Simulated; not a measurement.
# Charge state 0 of Mg_Al-H in AlN (P6_3mc)

How does the lattice of AlN (P6_3mc) respond to Mg_Al-H at charge 0, and which states lie at the filling edge? The model is a cell of 96 host atoms with 1 Mg put on a site of the host and 1 H added.

Main program and level: unnamed code; plane-wave PAW DFT, PBEsol; relaxation and single points of a defect supercell.

## Step 1: Starting point

The cell holds 97 atoms: 47 Al, 48 N, 1 Mg and 1 H. Its edges and angles: a = 10.787 Å, b = 10.787 Å, c = 9.967 Å, α = 90.0°, β = 90.0°, γ = 120.0°. It derives from AlN (space group P6_3mc). Nearest the centre at fractional (0.500, 0.667, 0.440): N82 at 0.00 Å, H97 at 1.03 Å, Al76 at 1.89 Å, Mg77 at 1.89 Å, Al30 at 1.89 Å, Al73 at 1.90 Å, N79 at 3.07 Å, N33 at 3.07 Å.

Screening for the image-charge correction: ε∞ = (4.50, 4.50, 4.73), ε0 = (8.21, 8.21, 9.77), from a response run on this crystal (DFPT, PBEsol) at that run's own cell.

The cell's shortest repeat is 10.0 Å.

## Step 2: Relaxing the atoms, PBEsol

Random displacements of about 0.05 Å break the site symmetry at the start, so that the relaxation can reach a distorted minimum if there is one. Forces are taken at the zone centre alone.

Input file q0.relax_smeared/input.yaml:

```yaml
crystal:
  lattice:
    - [4.67072395, 2.69664373, 0.0]
    - [-4.67072395, 2.69664373, 0.0]
    - [0.0, 0.0, 4.9835286]
  atoms:
    - { symbol: Al, position: [0.0, 0.33333333, 0.4969995] }
    - { symbol: Al, position: [0.33333333, 0.0, 0.4969995] }
    - { symbol: Al, position: [0.66666667, 0.66666667, 0.4969995] }
    - { symbol: Al, position: [0.0, 0.66666667, 0.9969995] }
    - { symbol: Al, position: [0.33333333, 0.33333333, 0.9969995] }
    - { symbol: Al, position: [0.66666667, 0.0, 0.9969995] }
    - { symbol: "N", position: [0.0, 0.66666667, 0.3790005] }
    - { symbol: "N", position: [0.33333333, 0.33333333, 0.3790005] }
    - { symbol: "N", position: [0.66666667, 0.0, 0.3790005] }
    - { symbol: "N", position: [0.0, 0.33333333, 0.8790005] }
    - { symbol: "N", position: [0.33333333, 0.0, 0.8790005] }
    - { symbol: "N", position: [0.66666667, 0.66666667, 0.8790005] }
  supercell: [2, 2, 2]
  defects:
    - { substitution: { at: 76, symbol: Mg } }
    - { interstitial: { symbol: H, position: [0.409243, 0.666666, 0.407372] } }
basis:
  ecutwfc: 420
  xc_grid: 2
hamiltonian:
  xc: pbesol
kpoints:
  mp_grid: { grid: [1, 1, 1] }
scf:
  occupations: { method: fermi_dirac, width: 0.01 }
  max_iter: 80
output:
  forces: true
  charged_corrections:
    epsilon: [4.5, 4.5, 4.73]
    static_epsilon: [8.21, 8.21, 9.77]
    defect_position: [0.5, 0.666667, 0.4395]
relax:
  f_tol: 0.01
  max_steps: 80
  random_displacement: { amplitude: 0.05, seed: 7 }
checkpoint:
  write: "../q0.relax_smeared.run"
  compress: false
  write_wavefunctions: true
  write_every: 100000
```

The run is started by

```sh
$ dft run input.yaml --threads 4 --pin off --max-ram 7536MiB --backend cpu --events-out ev --progress --plain --runs-dir out
```

Numbers of over 12 decimals in the logs are rounded to 6 here.

Log:

```text
[... repeated set-up lines and file paths are left out, and long positions are rounded to six places ...]
Engine: dft, x86_64-unknown-linux-gnu
Pseudopotentials: kind: paw
Pseudopotential: Al, paw, valence charge 3, recommended cutoff 420 eV (normal), Al.paw
Pseudopotential: N, paw, valence charge 5, recommended cutoff 420 eV (normal), N.paw
Pseudopotential: Mg, paw, valence charge 10, recommended cutoff 420 eV (normal), Mg.paw
Pseudopotential: H, paw, valence charge 1, recommended cutoff 420 eV (normal), H.paw
Functional definition: PBEsol
  exchange = pbesol_x
  correlation = pbesol_c
Crystal: 97 atoms, lattice volume = 1004.303 Å³
Basis set: ecut = 420 eV, 19593 PW (Γ), exchange–correlation on 150×150×144 points (8 copies of the dense FFT grid, shifted against one another)
Bands: 293, of which v1, the nominal top of the filled ones, is band 196 counted from 1 (195 counted from 0)
Symmetry: 1 space group operations
k-points: 1
Non-local potential: Al, projectors of the file, l = 0: 2, l = 1: 2, l = 2: 1
Non-local potential: N, projectors of the file, l = 0: 2, l = 1: 2, l = 2: 1
Non-local potential: Mg, projectors of the file, l = 0: 3, l = 1: 2, l = 2: 1
Non-local potential: H, projectors of the file, l = 0: 2, l = 1: 1
PAW form: soft (Blöchl's): semilocal exchange-correlation on the pseudo side does not see the compensation charge
PAW frozen core: Al, regenerated for the run's functional, and the local potential with it (the file was generated under x = pbe(κ = 0.804, μ = 0.219515), c = pbe(β = 0.066725))
PAW frozen core: N, regenerated for the run's functional, and the local potential with it (the file was generated under x = pbe(κ = 0.804, μ = 0.219515), c = pbe(β = 0.066725))
PAW frozen core: Mg, regenerated for the run's functional, and the local potential with it (the file was generated under x = pbe(κ = 0.804, μ = 0.219515), c = pbe(β = 0.066725))
PAW one-centre angular grid: Al, 110 points (default); XC on 64 Gauss nodes
PAW one-centre angular grid: N, 110 points (default); XC on 64 Gauss nodes
PAW one-centre angular grid: Mg, 110 points (default); XC on 64 Gauss nodes
PAW one-centre angular grid: H, 110 points (default); XC on 64 Gauss nodes
Initial density: superposition of atomic densities (neutral atoms: chi_scale 0, normalization atom), corrected by the library's trained network
Initial wavefunctions: pseudopotential atomic-orbital guess
Functional: x = pbesol(κ = 0.804, μ = 0.123457), c = pbesol(β = 0.046)
SCF iter   1: F=—  HF=-44882.703883 eV  |F-HF|=—  |Δ(HF+E_count)|=         —  Δρ=9.98e-3  dr2=1.08e0  ethr=1.77e-3  ⟨swp⟩=6.0  Hψ=1336  notcnv=0  defer=43
preconditioner: auto → Resta (q_TF=auto, 2.332 Å⁻¹)  ε∞=4.1  [insulator: Δε(μ)=3.762 eV  Ē_g=12.953 eV  σ=0.010 eV  W_gap=1.00  n_scr=216 (ndim 8)  ℏωp=23.0 eV  f_vac=0.000  D(μ)=0.00/eV (n_scr^D=0)  ε∞_Penn≈4.1]
SCF iter   2: F=—  HF=-44882.383787 eV  |F-HF|=—  |Δ(HF+E_count)|=   3.20e-1  Δρ=1.65e-3  dr2=3.18e-2  ethr=2.75e-4  ⟨swp⟩=3.0  Hψ=468  notcnv=0  defer=88
SCF iter   3: F=—  HF=-44882.378410 eV  |F-HF|=—  |Δ(HF+E_count)|=   5.38e-3  Δρ=8.48e-4  dr2=7.60e-3  ethr=8.11e-6  ⟨swp⟩=2.0  Hψ=406  notcnv=0  defer=88
SCF iter   4: F=—  HF=-44882.377266 eV  |F-HF|=—  |Δ(HF+E_count)|=   1.14e-3  Δρ=1.98e-4  dr2=3.62e-4  ethr=1.94e-6  ⟨swp⟩=2.0  Hψ=406  notcnv=0  defer=88
SCF iter   5: F=—  HF=-44882.376473 eV  |F-HF|=—  |Δ(HF+E_count)|=   7.93e-4  Δρ=8.07e-5  dr2=6.36e-5  ethr=9.23e-8  ⟨swp⟩=2.0  Hψ=485  notcnv=0  defer=88
SCF iter   6: F=—  HF=-44882.376469 eV  |F-HF|=—  |Δ(HF+E_count)|=   4.12e-6  Δρ=1.76e-5  dr2=2.90e-6  ethr=1.62e-8  ⟨swp⟩=2.0  Hψ=350  notcnv=0  defer=88
SCF iter   7: F=-44882.376470 eV  HF=-44882.376470 eV  |F-HF|=2.16e-7  |Δ(HF+E_count)|=   7.04e-7  Δρ=6.23e-6  dr2=3.76e-7  ethr=6.38e-10  ⟨swp⟩=4.0  Hψ=801  notcnv=0
SCF 1 converged in 7 iterations: F = -44882.376470 eV  dr2 = 3.76e-7
  greatest PAW one-centre occupation: 1.001 electrons in one spin orbital (limit 2), on the Mg atom at site 76 (counted from 0), in its partial waves of l = 1
relax step   1: F+E_penalty+E_count = -44882.37646978 eV  Δ(F+E_penalty+E_count) = +0.000e0 eV  max|allowed force component| = 4.061e0 eV/Å  Δτ_max = 0.0000 Å  (7 SCF iters, dr2 threshold 2.50e-6 eV, accepted)
[... the SCF cycles and remarks between the steps are left out from here to the last step ...]
relax step   2: F+E_penalty+E_count = -44885.44220849 eV  Δ(F+E_penalty+E_count) = -3.066e0 eV  max|allowed force component| = 1.595e0 eV/Å  Δτ_max = 0.1756 Å  (6 SCF iters, dr2 threshold 1.00e-4 eV, accepted)
relax step   3: F+E_penalty+E_count = -44886.40017547 eV  Δ(F+E_penalty+E_count) = -9.580e-1 eV  max|allowed force component| = 1.409e0 eV/Å  Δτ_max = 0.2000 Å  (6 SCF iters, dr2 threshold 1.00e-4 eV, accepted)
relax step   4: F+E_penalty+E_count = -44886.38585526 eV  Δ(F+E_penalty+E_count) = +1.432e-2 eV  max|allowed force component| = 1.071e0 eV/Å  Δτ_max = 0.1287 Å  (5 SCF iters, dr2 threshold 1.00e-4 eV, rejected (line search))
relax step   5: F+E_penalty+E_count = -44886.45466886 eV  Δ(F+E_penalty+E_count) = -5.449e-2 eV  max|allowed force component| = 1.000e-1 eV/Å  Δτ_max = 0.0635 Å  (7 SCF iters, accepted)
relax step   6: F+E_penalty+E_count = -44886.45703330 eV  Δ(F+E_penalty+E_count) = -2.364e-3 eV  max|allowed force component| = 3.756e-2 eV/Å  Δτ_max = 0.0349 Å  (5 SCF iters, dr2 threshold 6.25e-7 eV, accepted)
SCF iter   1: F=—  HF=-44886.459118 eV  |F-HF|=—  |Δ(HF+E_count)|=         —  Δρ=1.42e-4  dr2=1.16e-4  ethr=2.03e-7  ⟨swp⟩=5.0  Hψ=815  notcnv=0  defer=88
SCF iter   2: F=—  HF=-44886.459074 eV  |F-HF|=—  |Δ(HF+E_count)|=   4.32e-5  Δρ=7.39e-5  dr2=2.96e-5  ethr=2.96e-8  ⟨swp⟩=2.0  Hψ=389  notcnv=0  defer=88
SCF iter   3: F=—  HF=-44886.457375 eV  |F-HF|=—  |Δ(HF+E_count)|=   1.70e-3  Δρ=2.19e-5  dr2=4.40e-6  ethr=7.55e-9  ⟨swp⟩=2.0  Hψ=401  notcnv=0  defer=88
SCF iter   4: F=—  HF=-44886.457374 eV  |F-HF|=—  |Δ(HF+E_count)|=   9.33e-7  Δρ=4.66e-6  dr2=1.87e-7  ethr=1.12e-9  ⟨swp⟩=2.0  Hψ=400  notcnv=0  defer=88
SCF iter   5: F=-44886.457374 eV  HF=-44886.457374 eV  |F-HF|=1.54e-8  |Δ(HF+E_count)|=   4.90e-9  Δρ=1.39e-6  dr2=2.08e-8  ethr=2.55e-11  ⟨swp⟩=4.0  Hψ=804  notcnv=0
SCF 7 converged in 5 iterations: F = -44886.457374 eV  dr2 = 2.08e-8
relax step   7: F+E_penalty+E_count = -44886.45737397 eV  Δ(F+E_penalty+E_count) = -3.407e-4 eV  max|allowed force component| = 5.779e-3 eV/Å  Δτ_max = 0.0070 Å  (5 SCF iters, accepted)
NSCF: frozen V_eff on 1 k-points
the band table was solved once a step of the walk had ended and its energy, with any forces and stress, was formed, with the checks that follow a solve (1374 applications of the Hamiltonian). They found nothing against the state; [...]
SCF converged after 5 iterations
Free energy (F): -44886.457374 eV
Harris-Foulkes:  -44886.457374 eV  (|F-HF|=1.54e-8)
Internal energy: -44886.457374 eV  (E = F + TS)
E sigma→0 (E₀):  -44886.457374 eV
Fermi energy:    9.147092 eV
--- Per-component energies (eV) ---
  E_band       = 369.082191
  E_kinetic    = 7698.422748
  E_local      = -12549.772603  (includes V_loc(G=0)·N_el)
  E_nonlocal   = 2759.022687
  E_hartree    = 4392.354844
  E_xc         = -4834.472018
  E_vxc        = -5182.040965  (∫ρ·V_xc dr)
  E_paw        = -27558.918139  (= ΣΔE_a)
  E_vpaw       = -1141.263387  (= ΣTr[D̂ρ^β])
  E_aug_tail   = 0.003275  (compensation charges beyond the density's cutoff)
  E_ewald      = -14795.405309
  E_core_change = 2.307140  (= ΣΔE_core)
  E_smearing   = -0.000000  (= −TS)
  E_closure    = -0.000000  (closes the sum)
  Σ components = -44886.457374   (vs F -44886.457374, Δ=0.00e0)
--- Forces (eV/Å), atoms counted from 1 ---
  atom   1  Al     0.00007350     0.00036884    -0.00034284
  atom   2  Al    -0.00006373    -0.00003947    -0.00003099
  [... 27 atoms left out ...]
  atom  30  Al     0.00088364    -0.00130565     0.00013703
  [... 2 atoms left out ...]
  atom  33  N     -0.00029938    -0.00086024     0.00021163
  [... 39 atoms left out ...]
  atom  73  Al    -0.00185745    -0.00144944    -0.00577667
  [... 2 atoms left out ...]
  atom  76  Al    -0.00059686     0.00109739     0.00003436
  atom  77  Mg    -0.00112888    -0.00074774     0.00083362
  [... 1 atom left out ...]
  atom  79  N     -0.00088853     0.00012171     0.00013649
  atom  80  N      0.00153603     0.00081872    -0.00017635
  [... 1 atom left out ...]
  atom  82  N     -0.00311712    -0.00131453     0.00056023
  [... 8 atoms left out ...]
  atom  91  N      0.00000702    -0.00015014    -0.00003246
  [... 5 atoms left out ...]
  atom  97  H      0.00353696     0.00175434     0.00256273
  max |Σ_I F_I| component: 2.05e-4 eV/Å
--- Band table (eV) ---
  k-point 0: bands = ["-65.1908", "-32.1876", "-32.1291", "-32.1178", [... 285 left out ...] "17.3581", "17.5632", "17.6094", "17.7211"]
--- Relaxed structure (7 steps of the walk, 6 accepted, 0 SCFs on fresh bases) ---
  F+E_penalty+E_count = -44886.45737397 eV   max|allowed force component| = 5.779e-3 eV/Å
  atoms:
    - { symbol: Al, position: [0.000543, 0.166294, 0.248881] }
    - { symbol: Al, position: [0.167029, -0.000762, 0.248684] }
    [... 27 atoms left out ...]
    - { symbol: Al, position: [0.325465, 0.487681, 0.504963] }
    [... 2 atoms left out ...]
    - { symbol: N, position: [0.332640, 0.497996, 0.188623] }
    [... 39 atoms left out ...]
    - { symbol: Al, position: [0.502503, 0.666262, 0.233901] }
    [... 2 atoms left out ...]
    - { symbol: Al, position: [0.504049, 0.844845, 0.504966] }
    - { symbol: Mg, position: [0.665224, 0.666263, 0.495230] }
    [... 1 atom left out ...]
    - { symbol: N, position: [0.500905, 0.834527, 0.188623] }
    - { symbol: N, position: [0.669539, 0.666261, 0.189502] }
    [... 1 atom left out ...]
    - { symbol: N, position: [0.476595, 0.666260, 0.429684] }
    [... 8 atoms left out ...]
    - { symbol: N, position: [0.500701, 0.833590, 0.692546] }
    [... 5 atoms left out ...]
    - { symbol: H, position: [0.383870, 0.666274, 0.398648] }
```

Run time: 22 s. Hardware: 4 threads of Intel Xeon 6975P-C (Granite Rapids), shared host; peak memory 1.3 GiB; 78 s of CPU time.

Relaxation path:

```csv
step,energy less that of the first step (eV),largest force component (eV/Å)
1,0.0000,4.0611
2,-3.0657,1.5955
3,-4.0237,1.4091
4,-4.0094,1.0712
5,-4.0782,0.1000
6,-4.0806,0.0376
7,-4.0809,0.0058
```

Relaxation step 4 was tried and not accepted.

The atoms that moved most (Å, from the sites as typed, ahead of the random displacement, the mean shift of all atoms taken out):

| atom | dx | dy | dz | length |
| --- | --- | --- | --- | --- |
| H97 | -0.238 | -0.137 | -0.087 | 0.288 |
| N82 | -0.219 | -0.126 | -0.098 | 0.271 |
| Al73 | 0.023 | 0.013 | -0.145 | 0.148 |
| Al76 | -0.074 | 0.086 | 0.065 | 0.130 |
| Al30 | 0.037 | -0.107 | 0.065 | 0.130 |
| N84 | -0.014 | 0.112 | -0.042 | 0.120 |
| N83 | 0.090 | -0.068 | -0.042 | 0.120 |
| N92 | -0.020 | -0.012 | 0.107 | 0.109 |

The largest force component ends at 0.0058 eV/Å, within the tolerance of 0.01 eV/Å. The energy fell by 4.08 eV, counted from the randomly displaced start.

Neighbours of the ideal centre at the end:

```csv
atom,distance (Å)
N82,0.269
H97,1.315
Mg77,1.869
Al76,2.009
Al30,2.016
Al73,2.049
N79,3.084
N33,3.088
N80,3.092
N91,3.097
N45,3.101
N36,3.103
N35,3.106
Al85,3.126
N59,3.131
N12,3.138
```

Neighbours of the added atoms: H97: N82 1.05, Al76 2.00, Al30 2.00 Å.

(Continued in part 2 of 2.)

[Logs are printed without paths, hosts, clocks, repeated set-up lines and the standing remarks that a program may print on its own settings, such as how far it seeks lower states.]

[Hosts, paths, dates, database ids (printed as entryN), source tags and the programs' standing remarks are cut or masked in the printed files.]

[A defect's name tells the site on which it was built; relaxed atoms can leave that site.]

[For some hosts the program warned that the k-mesh of the response run may be too coarse for force constants and the static dielectric constant; such warnings are not shown here.]
